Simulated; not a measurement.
# NiH2S2 (model structure): convergence and level of theory in optics, part 2 of 2

Settings are changed, step by step, from a base run on NiH2S2 (model structure). The cell was made here by substitution or stacking, whether or not such a phase is known.

DFT, PBE, plane-wave PAW, default files, scalar-relativistic, independent-particle optical response without local fields.

So far. Step 4 (Functional r2SCAN): The static polarisability goes from 3.09 to 2.20 Å, the least direct gap goes from 1.50 to 2.50 eV, the onset goes from 1.50 to 2.50 eV and the strongest peak goes from 6.90 to 7.41 eV, at 1.9 times the base run's time. Step 5 (Uniaxial strain, x -4.0 %): The static polarisability stays at 3.09 Å, the least direct gap goes from 1.50 to 1.45 eV, the onset goes from 1.50 to 1.45 eV and the strongest peak goes from 6.90 to 7.08 eV, at 1.6 times the base run's time.

**6. Cutoff, 600 eV**

The plane-wave cutoff bounds the basis of the wave functions.

Input file input.yaml:

```yaml
crystal:
  lattice:
    - [3.687358578, 0.0005304817, 0.0]
    - [1.8433307601, 3.1935474434, 0.0]
    - [0.0, 0.0, 19.98]
  atoms:
    - { symbol: Ni, position: [0.3281417567, 0.3403176433, 0.5], spin: 1.0 }
    - { symbol: S, position: [-0.0051975298, 0.0069946656, 0.5566162145] }
    - { symbol: S, position: [0.6614647344, 0.6736569298, 0.4433837855] }
    - { symbol: H, position: [0.9947836719, 0.0070370333, 0.6246400033] }
    - { symbol: H, position: [0.6614223667, 0.6736757281, 0.3753599967] }
magnetization:
  spin_polarized: true
kpoints:
  mp_grid: { grid: [8, 8, 1] }
scf:
  occupations: { method: gaussian, width: 0.02 }
hamiltonian:
  xc: pbe
  pseudopotentials: { kind: paw }
basis:
  ecutwfc: 600
output:
  optics:
    e_range: [0, 20]
    de: 0.05
    sigma: 0.05
    nscf_kmesh: { grid: [12, 12, 1] }
    bands: { spectra_wanted_up_to: 20 }
```

Run with:

```
dft run input.yaml --threads 4 --pin off --max-ram 8192MiB --backend cpu --events-out ev --progress --plain --runs-dir out
```

Numbers of over 12 decimals in the logs are rounded to 6 here.

The log of the run:

```text
[...]
Crystal: 5 atoms, lattice volume = 235.260 Å³
Basis set: ecut = 600 eV, 7921 PW (Γ)
Bands: 22, of which v1, the nominal top of the filled ones, is band 16 counted from 1 (15 counted from 0)
[...]
k-points: 21 of 64 (time reversal used)
[...]
SCF 1 converged in 15 iterations: F = -7676.021160 eV  dr2 = 3.95e-12
[...]
SCF converged after 15 iterations
Magnetization: 2.0000 μB (17.0000 up, 15.0000 down)
[...]
Free energy (F): -7676.021160 eV
[...]
Fermi energy:    -0.523362 eV
[...]
(head of the table of spectra)
# eps_inf(xx yy zz) = 2.944446 2.944424 2.423518
# eps_inf_bands = all
# eps_inf_summed_bands(xx yy zz) = 2.929214 2.929192 2.409148
# eps_inf_completed(xx yy zz) = 2.944446 2.944424 2.423518
# k_sum = mesh_cells
# eps2_relative_error = 0.0005
# eps_inf_relative_error = 0.0039
# f_sum_n_eff(xx yy zz) = 16.364837 16.364752 16.738457 of n_electrons = 32.000000
# f_sum_n_eff_momentum_only(xx yy zz) = 18.140080 18.140138 18.501428
# n_bands = 97
# n_bands_set_by = photon_energy
# valid_up_to_ev = 26.181077
# evaluated_top_ev = 134.300000
# all_electron_strengths = true
# band_completion = completed
# lanczos_steps = 8
# wanted_up_to_ev = 20.000000
# change_inside_cells = 0.0005 (estimated)
```

It took 2.4 min on 4 threads of Intel Xeon Platinum 8259CL at 2.50GHz (Skylake/Cascade Lake), shared host; peak memory 3.1 GiB; 9.5 min of CPU time.

This step gave:

```
magnetization                                         : 2 μB
absolute magnetization                                : 2.067 μB
site moments                                          : 1.325, 0.06065, 0.06065, 0.006018, 0.006018 μB
static polarisability along x                         : 3.092 Å
onset (0.5 % absorbance, or the direct gap if higher) : 1.499 eV
strongest absorbance peak                             : 6.899 eV
peak absorbance                                       : 16.07 %
least direct gap on the mesh                          : 1.499 eV
bands summed                                          : 97
spectra valid up to                                   : 26.18 eV
program's estimate of the k-sum error in Im epsilon   : 0.05 %
electrons in the f-sum                                : 16.36
```

The absorbance of the free sheet has structure finer than the step of the table below, so its rows give means over 0.5 eV, whole bins alone (the curve runs from 0 to 20 eV). Peaks (eV: height): base run 3.20: 13.1, 6.90: 16.1, 7.90: 13.2, 9.45: 12.2, 10.60: 12.8, 13.05: 8.39, 14.10: 8.44; cutoff, 600 eV 3.20: 13.1, 6.90: 16.1, 7.90: 13.2, 9.45: 12.2, 10.60: 12.8, 13.05: 8.64, 14.10: 8.38.

The runs together. The absorbance of the free sheet by photon energy; means over each step:

```
photon energy (eV)  base run (%)  cutoff, 600 eV (%)
               1.0             0                   0
               1.5          1.23                1.23
               2.0          2.51                2.51
               2.5          2.91                2.91
               3.0          5.70                5.70
               3.5          6.94                6.94
               4.0          5.06                5.06
               4.5          4.17                4.16
               5.0          1.90                1.91
               5.5          3.11                3.11
               6.0          5.80                5.80
               6.5          11.2                11.2
               7.0          14.6                14.6
               7.5          12.2                12.2
               8.0          11.5                11.5
               8.5          8.89                8.90
               9.0          8.13                8.13
               9.5          11.0                11.0
              10.0          9.99                9.98
              10.5          11.3                11.3
              11.0          10.0                9.99
              11.5          8.53                8.52
              12.0          7.07                7.09
              12.5          7.30                7.32
              13.0          7.53                7.52
              13.5          7.35                7.35
              14.0          7.69                7.68
              14.5          7.40                7.40
              15.0          5.99                5.99
              15.5          4.62                4.63
              16.0          3.64                3.63
              16.5          3.41                3.41
              17.0          3.02                3.02
              17.5          3.32                3.33
              18.0          3.04                3.04
              18.5          2.21                2.21
              19.0          2.39                2.38
              19.5          2.19                2.19
```

The static polarisability stays at 3.09 Å, the least direct gap stays at 1.50 eV, the onset stays at 1.50 eV and the strongest peak stays at 6.90 eV, at 1.5 times the base run's time.

**7. Settings drawn wide**

A setting or two is moved away from the usual value to see whether the spectrum cares.

input.yaml: that of step 6 with these lines changed.

```diff
@@ -11,2 +11,3 @@
     - { symbol: H, position: [0.6614223667, 0.6736757281, 0.3753599967] }
+  symmetry: { detect: false }
 magnetization:
@@ -17,2 +18,3 @@
   occupations: { method: gaussian, width: 0.02 }
+  eigensolver: { kind: davidson }
 hamiltonian:
@@ -20,4 +22,2 @@
   pseudopotentials: { kind: paw }
-basis:
-  ecutwfc: 600
 output:
```

The log of the run:

```text
[...]
Crystal: 5 atoms, lattice volume = 235.260 Å³
Basis set: ecut = 420 eV, 4603 PW (Γ)
Bands: 22, of which v1, the nominal top of the filled ones, is band 16 counted from 1 (15 counted from 0)
[...]
k-points: 34 of 64 (time reversal used)
[...]
SCF 1 converged in 17 iterations: F = -7676.012752 eV  dr2 = 4.60e-13
[...]
SCF converged after 17 iterations
Magnetization: 2.0000 μB (17.0000 up, 15.0000 down)
[...]
Free energy (F): -7676.012752 eV
[...]
Fermi energy:    -0.522622 eV
[...]
(head of the table of spectra)
# eps_inf(xx yy zz) = 2.944900 2.944880 2.423455
# eps_inf_bands = all
# eps_inf_summed_bands(xx yy zz) = 2.929691 2.929670 2.409101
# eps_inf_completed(xx yy zz) = 2.944900 2.944880 2.423455
# k_sum = mesh_cells
# eps2_relative_error = 0.0005
# eps_inf_relative_error = 0.0039
# f_sum_n_eff(xx yy zz) = 16.362813 16.362771 16.736121 of n_electrons = 32.000000
# f_sum_n_eff_momentum_only(xx yy zz) = 18.128837 18.128830 18.491884
# n_bands = 97
# n_bands_set_by = photon_energy
# valid_up_to_ev = 26.163044
# evaluated_top_ev = 134.300000
# all_electron_strengths = true
# band_completion = completed
# lanczos_steps = 7
# wanted_up_to_ev = 20.000000
# change_inside_cells = 0.0005 (estimated)
```

Wall time 2.7 min (4 threads); peak memory 3.3 GiB; 11 min of CPU time.

This step gave:

* absolute magnetization: 2.076 μB
* site moments: 1.325, 0.06066, 0.06065, 0.006031, 0.006031 μB
* onset (0.5 % absorbance, or the direct gap if higher): 1.498 eV
* strongest absorbance peak: 6.897 eV
* least direct gap on the mesh: 1.498 eV
* spectra valid up to: 26.16 eV

The absorbance of the free sheet has structure finer than the step of the table below, so its rows give means over 0.5 eV, whole bins alone (the curve runs from 0 to 20 eV). Peaks (eV: height): base run 3.20: 13.1, 6.90: 16.1, 7.90: 13.2, 9.45: 12.2, 10.60: 12.8, 13.05: 8.39, 14.10: 8.44; settings drawn wide 3.20: 13.1, 6.90: 16.1, 7.90: 13.2, 9.45: 12.2, 10.60: 12.8, 13.05: 8.39, 14.10: 8.44.

The runs together. Absorbance of the free sheet against photon energy; means over each step:

```
photon energy (eV)  base run (%)  settings drawn wide (%)
               1.0             0                        0
               1.5          1.23                     1.23
               2.0          2.51                     2.51
               2.5          2.91                     2.91
               3.0          5.70                     5.70
               3.5          6.94                     6.94
               4.0          5.06                     5.06
               4.5          4.17                     4.17
               5.0          1.90                     1.90
               5.5          3.11                     3.11
               6.0          5.80                     5.80
               6.5          11.2                     11.2
               7.0          14.6                     14.6
               7.5          12.2                     12.2
               8.0          11.5                     11.5
               8.5          8.89                     8.89
               9.0          8.13                     8.13
               9.5          11.0                     11.0
              10.0          9.99                     9.99
              10.5          11.3                     11.3
              11.0          10.0                     10.0
              11.5          8.53                     8.53
              12.0          7.07                     7.07
              12.5          7.30                     7.30
              13.0          7.53                     7.53
              13.5          7.35                     7.35
              14.0          7.69                     7.69
              14.5          7.40                     7.40
              15.0          5.99                     5.99
              15.5          4.62                     4.62
              16.0          3.64                     3.64
              16.5          3.41                     3.41
              17.0          3.02                     3.02
              17.5          3.32                     3.32
              18.0          3.04                     3.04
              18.5          2.21                     2.21
              19.0          2.39                     2.39
              19.5          2.19                     2.19
```

The static polarisability stays at 3.09 Å, the least direct gap stays at 1.50 eV, the onset stays at 1.50 eV and the strongest peak stays at 6.90 eV, at 1.7 times the base run's time.

**8. Line width, 0.2 eV**

The broadening is typed; it stands in for lifetimes and for the finite mesh, and it sets peak heights.

input.yaml: that of step 7 with these lines changed.

```diff
@@ -11,3 +11,2 @@
     - { symbol: H, position: [0.6614223667, 0.6736757281, 0.3753599967] }
-  symmetry: { detect: false }
 magnetization:
@@ -18,3 +17,2 @@
   occupations: { method: gaussian, width: 0.02 }
-  eigensolver: { kind: davidson }
 hamiltonian:
@@ -26,3 +24,3 @@
     de: 0.05
-    sigma: 0.05
+    sigma: 0.2
     nscf_kmesh: { grid: [12, 12, 1] }
```

The log of the run:

```text
[...]
Crystal: 5 atoms, lattice volume = 235.260 Å³
Basis set: ecut = 420 eV, 4603 PW (Γ)
Bands: 22, of which v1, the nominal top of the filled ones, is band 16 counted from 1 (15 counted from 0)
[...]
k-points: 21 of 64 (time reversal used)
[...]
SCF 1 converged in 15 iterations: F = -7676.012752 eV  dr2 = 3.73e-13
[...]
SCF converged after 15 iterations
Magnetization: 2.0000 μB (17.0000 up, 15.0000 down)
[...]
Free energy (F): -7676.012752 eV
[...]
Fermi energy:    -0.522623 eV
[...]
(head of the table of spectra)
# eps_inf(xx yy zz) = 2.948615 2.948602 2.424594
# eps_inf_bands = all
# eps_inf_summed_bands(xx yy zz) = 2.933830 2.933816 2.410619
# eps_inf_completed(xx yy zz) = 2.948615 2.948602 2.424594
# k_sum = mesh_cells
# eps2_relative_error = 0.0005
# eps_inf_relative_error = 0.0040
# f_sum_n_eff(xx yy zz) = 16.435465 16.435416 16.806282 of n_electrons = 32.000000
# f_sum_n_eff_momentum_only(xx yy zz) = 18.196204 18.195822 18.543115
# n_bands = 100
# n_bands_set_by = photon_energy
# valid_up_to_ev = 26.454026
# evaluated_top_ev = 136.000000
# all_electron_strengths = true
# band_completion = completed
# lanczos_steps = 6
# wanted_up_to_ev = 20.000000
# change_inside_cells = 0.0005 (estimated)
```

It took 86 s on 4 threads; peak memory 2.4 GiB; 5.5 min of CPU time.

Read-outs, printed or worked out from the files:

| Item | Value |
| --- | --- |
| site moments | 1.325, 0.06065, 0.06065, 0.006031, 0.006031 μB |
| static polarisability along x | 3.098 Å |
| strongest absorbance peak | 6.996 eV |
| peak absorbance | 14.81 % |
| bands summed | 100 |
| spectra valid up to | 26.45 eV |
| electrons in the f-sum | 16.44 |

The absorbance of the free sheet has structure finer than the step of the table below, so its rows give means over 1 eV, whole bins alone (the curve runs from 0 to 20 eV). Peaks (eV: height): base run 3.2: 13.1, 6.9: 16.1, 7.9: 13.2, 9.4: 12.2, 10.6: 12.8, 13.1: 8.39, 14.1: 8.44; line width, 0.2 eV 3.2: 8.53, 7.0: 14.8, 10.7: 11.7.

The runs together. Absorbance of the free sheet against photon energy; means over each step:

```
photon energy (eV)  base run (%)  line width, 0.2 eV (%)
                 1        0.0389                   0.120
                 2          2.64                    2.53
                 3          5.32                    5.36
                 4          5.50                    5.47
                 5          2.27                    2.43
                 6          6.64                    6.58
                 7          13.4                    13.4
                 8          10.8                    10.9
                 9          9.23                    9.16
                10          10.2                    10.4
                11          10.1                    10.0
                12          7.59                    7.56
                13          7.50                    7.49
                14          7.55                    7.55
                15          6.08                    6.06
                16          3.63                    3.70
                17          3.27                    3.25
                18          2.91                    2.90
                19          2.30                    2.30
```

The static polarisability hardly moves (3.092 to 3.098 Å), the least direct gap stays at 1.50 eV, the onset stays at 1.50 eV and the strongest peak goes from 6.90 to 7.00 eV, at about the same cost.

**9. The ladder**

Times are for 4 threads of Intel Xeon Platinum 8259CL at 2.50GHz (Skylake/Cascade Lake), shared host. The runs compared:

```
no.                        run  static polarisability along x (Å)  onset (0.5 % absorbance, or the direct gap if higher) (eV)  strongest absorbance peak (eV)     time  memory (GiB)
  1                   spectrum                              3.092                                                       1.498                           6.897     94 s           2.3
  2          functional r2SCAN                              2.200                                                       2.499                           7.406    3 min           3.0
  3  uniaxial strain, x -4.0 %                              3.088                                                       1.445                           7.076  2.5 min           3.2
  4             cutoff, 600 eV                              3.092                                                       1.499                           6.899  2.4 min           3.1
  5        settings drawn wide                              3.092                                                       1.498                           6.897  2.7 min           3.3
  6         line width, 0.2 eV                              3.098                                                       1.498                           6.996     86 s           2.4
```

**10. Summary of results**

```yaml
static_polarisability_along_x: 3.09 Å
onset_0p5_absorbance_or_the_direct_gap_if_higher: 1.50 eV
strongest_absorbance_peak: 6.90 eV
peak_absorbance: 16.1 %
```

In words: The static polarisability moves most in “functional r2SCAN” (-29 %). It changes by under 1 % in “line width, 0.2 eV”, “uniaxial strain, x -4.0 %”, “cutoff, 600 eV” and “settings drawn wide”. In the base run the highest peak of the absorbance is 16.1 % of normally incident light, at 6.90 eV (E ∥ x, up to 20 eV). Across the runs of step 9 the static polarisability along x runs from 2.20 Å (functional r2SCAN) to 3.10 Å (line width, 0.2 eV), while the wall time spans a factor of 2.1. Excitons and phonon-assisted transitions are missing, and so are local fields; PBE gaps are as a rule too small, which pulls the onset down and the polarisability up. In the base run ε includes the program's bounded estimate of what the bands above those summed add. The magnetic state comes from one start and need not be the lowest. In the base run the cell is 20.0 Å high, and the in-plane polarisability is (ε − 1) times that height over 4π; a run in another cell uses its own height.

[Logs are printed without paths, hosts, clocks, repeated set-up lines and the standing remarks that a program may print on its own settings, such as how far it seeks lower states.]

[Hosts, paths, dates, database ids (printed as entryN), source tags and the programs' standing remarks are cut or masked in the printed files.]
